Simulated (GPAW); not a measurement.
Records of electronic-structure calculations.

```cif
data_zrs2
_symmetry_space_group_name_H-M 'P 1'
_symmetry_Int_Tables_number 1
_cell_length_a 3.6300
_cell_length_b 3.6300
_cell_length_c 23.7656
_cell_angle_alpha 90.000
_cell_angle_beta 90.000
_cell_angle_gamma 120.000
_cell_volume 271.20
loop_
_atom_site_label
_atom_site_type_symbol
_atom_site_fract_x
_atom_site_fract_y
_atom_site_fract_z
_atom_site_occupancy
S1 S 0.33333 0.66667 0.68394 1
Zr2 Zr 0.00000 0.00000 0.62316 1
S3 S 0.66667 0.33333 0.56216 1
S4 S 0.33333 0.66667 0.43784 1
Zr5 Zr 0.00000 0.00000 0.37684 1
S6 S 0.66667 0.33333 0.31606 1
_calc_subject 'Bilayer T-ZrS2: surface electronic structure'
_calc_method 'DFT, PBEsol, PAW datasets of GPAW, plane waves, scalar-relativistic'
_calc_program 'GPAW 26.7.0'
_calc_settings_of_one_run 'cutoff 420 eV, 12×12×1 k-mesh, Fermi-Dirac occupations, smearing width 0.02 eV, gpaw pw, DOS method Gaussian, spectral half width 0.15 eV, supercell matrix ([1, 0, 0], [0, 1, 0], [0, 0, 1]), primitive lattice ([3.629999, 0.0, 0.0], [-1.815, 3.143671, 0.0], [0.0, 0.0, 23.76564]) Å, weights of the smooth orbitals' Fourier coefficients, renormalised'
_calc_cost '2 runs, 5.5 min in all on 4 MPI ranks of Intel Xeon Platinum 8259CL at 2.50GHz (Skylake/Cascade Lake), shared host (the runs of this entry)'
_calc_notes 'The affinity uses the Kohn–Sham gap, which is too small, so the true affinity is lower and the true ionisation potential usually higher.'
_calc_ionisation_potential '6.36 eV'
_calc_electron_affinity_kohn_sham '5.40 eV'
```

[Logs are printed without paths, hosts, clocks, repeated set-up lines and the standing remarks that a program may print on its own settings, such as how far it seeks lower states.]

[Hosts, paths, dates, database ids (printed as entryN), source tags and the programs' standing remarks are cut or masked in the printed files.]

[Maps of the electrostatic potential energy from the unnamed code leave out the sawtooth potential of an applied field or a dipole correction, so their vacuum need not be flat; work functions include it.]
